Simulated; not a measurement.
# V_Br (site 2) in SrBr2 (Pnma), charge −1, part 3 of 3

How does the lattice of SrBr2 (Pnma) respond to V_Br (site 2) at charge −1, and which states lie at the filling edge? The model is a cell of 72 host atoms with 1 Br taken out.

Plane-wave PAW DFT, PBEsol; relaxation and single points of a defect supercell at fixed charge in a uniform background.

So far. Step 3 (Single point): Under PBEsol at the first k-point of a 2×2×2 shifted mesh, the highest filled state is spread over 7 of 71 atoms, and the lowest empty one, 1.04 eV above it, is spread over 62 of 71 atoms.

### Step 4. One more run at this charge

Level of this step: plane-wave PAW DFT, PBEsol; relaxation of a defect supercell at fixed charge, one choice changed; PAW set soft_1.

The first relaxation is repeated from another random start, with a change in its input.

qm1.try0/input.yaml reads:

```yaml
crystal:
  lattice:
    - [11.2283681, 0.0, 0.0]
    - [0.0, 4.68556281, 0.0]
    - [0.0, 0.0, 7.70168959]
  atoms:
    - { symbol: Sr, position: [0.83182333, 0.25, 0.13628497] }
    - { symbol: Sr, position: [0.16817667, 0.75, 0.86371503] }
    - { symbol: Sr, position: [0.33182333, 0.25, 0.36371503] }
    - { symbol: Sr, position: [0.66817667, 0.75, 0.63628497] }
    - { symbol: Br, position: [0.39045606, 0.75, 0.61762279] }
    - { symbol: Br, position: [0.60954394, 0.25, 0.38237721] }
    - { symbol: Br, position: [0.12491414, 0.25, 0.6199282] }
    - { symbol: Br, position: [0.10954394, 0.25, 0.11762279] }
    - { symbol: Br, position: [0.62491414, 0.25, 0.8800718] }
    - { symbol: Br, position: [0.87508586, 0.75, 0.3800718] }
    - { symbol: Br, position: [0.89045606, 0.75, 0.88237721] }
    - { symbol: Br, position: [0.37508586, 0.75, 0.1199282] }
  supercell: [1, 3, 2]
  defects: [{ vacancy: 28 }]
total_charge: -1
basis:
  ecutwfc: 420
  xc_grid: 2
hamiltonian:
  xc: pbesol
  pseudopotentials: { kind: paw, paw: { folder: soft_1 }, xc_functional: pbe }
kpoints:
  mp_grid: { grid: [1, 1, 1], shift: [0.25, 0.25, 0.25] }
scf:
  occupations: { method: fixed }
  max_iter: 80
output:
  forces: true
  charged_corrections:
    epsilon: [3.26, 3.26, 3.29]
    static_epsilon: [6.43, 6.55, 6.35]
    defect_position: [0.390456, 0.583333, 0.308811]
relax:
  f_tol: 0.02
  max_steps: 40
  random_displacement: { amplitude: 0.15, seed: 1422 }
```

Run with:

```sh
dft run input.yaml --threads 4 --pin off --max-ram 15073MiB --backend cpu --events-out ev --progress --plain --runs-dir out
```

Numbers of over 12 decimals in the logs are rounded to 6 here.

Output:

```text
[...]
Crystal: 71 atoms, lattice volume = 2431.172 Å³
Basis set: ecut = 420 eV, 47533 PW (Γ), exchange–correlation on 160×192×216 points (8 copies of the dense FFT grid, shifted against one another)
Bands: 356, of which v1, the nominal top of the filled ones, is band 285 counted from 1 (284 counted from 0)
Symmetry: 1 space group operations
k-points: 1
[...]
SCF iter   1: F=—  HF=-212603.175540 eV  |F-HF|=—  |Δ(HF+E_count)|=         —  Δρ=3.79e-2  dr2=9.65e1  ethr=3.10e-3  ⟨swp⟩=9.0  Hψ=1434  notcnv=0  defer=71
[...]
SCF iter   9: F=-212568.942428 eV  HF=-212568.942427 eV  |F-HF|=7.24e-7  |Δ(HF+E_count)|=   4.69e-5  Δρ=3.83e-6  dr2=1.14e-6  ethr=1.75e-9  ⟨swp⟩=9.0  Hψ=1196  notcnv=0
SCF 1 converged in 9 iterations: F = -212568.942428 eV  dr2 = 1.14e-6
[...]
relax step   1: F+E_penalty+E_count = -212568.94242789 eV  Δ(F+E_penalty+E_count) = +0.000e0 eV  max|allowed force component| = 1.175e0 eV/Å  Δτ_max = 0.0000 Å  (9 SCF iters, dr2 threshold 1.00e-5 eV, accepted)
[...]
relax step   2: F+E_penalty+E_count = -212571.48952820 eV  Δ(F+E_penalty+E_count) = -2.547e0 eV  max|allowed force component| = 3.161e-1 eV/Å  Δτ_max = 0.1931 Å  (6 SCF iters, dr2 threshold 8.63e-5 eV, accepted)
[...]
relax step   5: F+E_penalty+E_count = -212571.90444759 eV  Δ(F+E_penalty+E_count) = -1.860e-3 eV  max|allowed force component| = 2.233e-2 eV/Å  Δτ_max = 0.0322 Å  (7 SCF iters, accepted)
[...]
relax step   6: F+E_penalty+E_count = -212571.90526884 eV  Δ(F+E_penalty+E_count) = -8.212e-4 eV  max|allowed force component| = 6.290e-3 eV/Å  Δτ_max = 0.0091 Å  (6 SCF iters, accepted)
NSCF: frozen V_eff on 1 k-points
[...]
SCF converged after 6 iterations
Free energy (F): -212571.905269 eV
[...]
Internal energy: -212571.905269 eV  (E = F + TS)
E sigma→0 (E₀):  -212571.905269 eV
Fermi energy:    6.571791 eV
[...]
--- Forces (eV/Å), atoms counted from 1 ---
  atom   1  Sr    -0.00009653     0.00294429     0.00327762
  atom   2  Sr     0.00325737     0.00122287    -0.00444406
  [... 23 atoms left out ...]
  atom  26  Sr     0.00448441    -0.00055285    -0.00523390
  atom  27  Sr     0.00101248     0.00098483    -0.00247908
  atom  28  Sr     0.00223880    -0.00185002    -0.00168416
  atom  29  Br    -0.00144370    -0.00071431     0.00095667
  atom  30  Br    -0.00120906    -0.00121065     0.00329340
  [... 4 atoms left out ...]
  atom  35  Br     0.00174947     0.00113093     0.00221186
  [... 11 atoms left out ...]
  atom  47  Br    -0.00197312     0.00208663     0.00275932
  [... 2 atoms left out ...]
  atom  50  Sr    -0.00054333    -0.00244651    -0.00102295
  [... 2 atoms left out ...]
  atom  53  Br    -0.00008388     0.00110202     0.00140059
  atom  54  Br    -0.00144931     0.00157193     0.00261387
  [... 17 atoms left out ...]
  max |Σ_I F_I| component: 6.49e-5 eV/Å
[...]
--- Band table (eV) ---
[...]
--- Relaxed structure (6 steps of the walk, 6 accepted, 0 SCFs on fresh bases) ---
  F+E_penalty+E_count = -212571.90526884 eV   max|allowed force component| = 6.290e-3 eV/Å
  atoms:
    - { symbol: Sr, position: [0.831215, 0.082215, 0.067075] }
    - { symbol: Sr, position: [0.169733, 0.248726, 0.431636] }
    [... 23 atoms left out ...]
    - { symbol: Sr, position: [0.183334, 0.582259, 0.416702] }
    - { symbol: Sr, position: [0.330220, 0.427741, 0.189810] }
    - { symbol: Sr, position: [0.628795, 0.582357, 0.316925] }
    - { symbol: Br, position: [0.606328, 0.409729, 0.189037] }
    - { symbol: Br, position: [0.115736, 0.409582, 0.308080] }
    [... 4 atoms left out ...]
    - { symbol: Br, position: [0.378090, 0.582248, 0.053598] }
    [... 11 atoms left out ...]
    - { symbol: Br, position: [0.380671, 0.582228, 0.556296] }
    [... 2 atoms left out ...]
    - { symbol: Sr, position: [0.330491, 0.736795, 0.189734] }
    [... 2 atoms left out ...]
    - { symbol: Br, position: [0.606406, 0.754979, 0.188765] }
    - { symbol: Br, position: [0.116075, 0.755048, 0.308088] }
    [... 17 atoms left out ...]
```

Wall time 3.5 min (4 threads of Arm Neoverse V2, shared host); peak memory 4.1 GiB; 14 min of CPU time.

The change under test: another random start. Keys that steer the run, such as step limits, occupations and the start, can differ too, as the input shows.

Relaxation path:

| step | energy less that of the first step (eV) | largest force component (eV/Å) |
| --- | --- | --- |
| 1 | 0.0000 | 1.1748 |
| 2 | -2.5471 | 0.3161 |
| 3 | -2.9372 | 0.0856 |
| 4 | -2.9602 | 0.0213 |
| 5 | -2.9620 | 0.0223 |
| 6 | -2.9628 | 0.0063 |

The atoms that moved most (Å, from the sites as typed, ahead of the random displacement, the mean shift of all atoms taken out):

| atom | dx | dy | dz | length |
| --- | --- | --- | --- | --- |
| Sr28 | -0.440 | 0.001 | -0.007 | 0.440 |
| Sr26 | 0.173 | -0.001 | -0.222 | 0.281 |
| Sr27 | -0.015 | 0.170 | 0.134 | 0.217 |
| Sr50 | -0.012 | -0.171 | 0.133 | 0.217 |
| Br33 | -0.207 | 0.000 | 0.050 | 0.213 |
| Br30 | -0.100 | -0.085 | -0.017 | 0.133 |
| Br54 | -0.097 | 0.086 | -0.017 | 0.130 |
| Br53 | -0.033 | 0.085 | -0.025 | 0.094 |

With the change (another random start) the relaxation ends 0.000 eV below the first, level with it.

From the caveats of place-levels on the PBEsol run of this state at a 2×2×2 shifted mesh, each cut to its opening words:

- charge −1: its displacements don't fall off away from the defect: farther atoms stand 0.038 Å off the host's places

The relaxation ends 42 meV an atom lower than the displaced start, with a largest force component of 0.0063 eV/Å.

### Step 5. Results

* charge: −1
* total moment: none, the run has no spin polarisation
* energy gained in the first finished relaxation of this state as set up: 0.60 eV, from the randomly displaced start
* largest displacement from the ideal sites: 0.44 Å
* atoms nearest to the centre: Sr 2.68, Sr 2.86, Sr 2.91, Sr 2.92, Br 3.83, Br 3.89, Br 3.89, Br 3.92, Br 3.92, Br 3.93 Å
* correction by place-levels, image charge and alignment (PBEsol): 0.31 eV
* highest filled state at the first k-point: spread over 7 of 71 atoms
* lowest empty state at the first k-point: 1.04 eV above it, spread over 62 of 71 atoms

**Reading.** At charge −1 the cell relaxes by 0.60 eV from its start (a figure that depends in part on that start) in its first finished relaxation; after the last one (PBEsol) atoms stand up to 0.44 Å from the ideal sites; at the first k-point the highest filled state is spread over 7 of 71 atoms and the lowest empty one lies 1.04 eV above it. place-levels (PBEsol) holds charge −1 at 0 μB, and puts (0/−1) at 4.26 eV above the valence top, with a gap of 4.42 eV. The energy fell by 0.600 eV from the randomly displaced start; against the sites as typed, Sr28 ends farthest off, by 0.44 Å, once the mean shift is taken out. Against a neutral run at the same places, place-levels reads the difference in charge as narrow (1.37 Å where it is widest against the cell, wide from 1.94 Å); the carrier so read can be that of either run. With the change (another random start) the relaxation ends 0.000 eV below the first, level with it. Keep in mind: PBEsol makes the gap too small and tends to spread out bound carriers.

[Logs are printed without paths, hosts, clocks, repeated set-up lines and the standing remarks that a program may print on its own settings, such as how far it seeks lower states.]

[Hosts, paths, dates, database ids (printed as entryN), source tags and the programs' standing remarks are cut or masked in the printed files.]

[A defect's name tells the site on which it was built; relaxed atoms can leave that site.]

[For some hosts the program warned that the k-mesh of the response run may be too coarse for force constants and the static dielectric constant; such warnings are not shown here.]
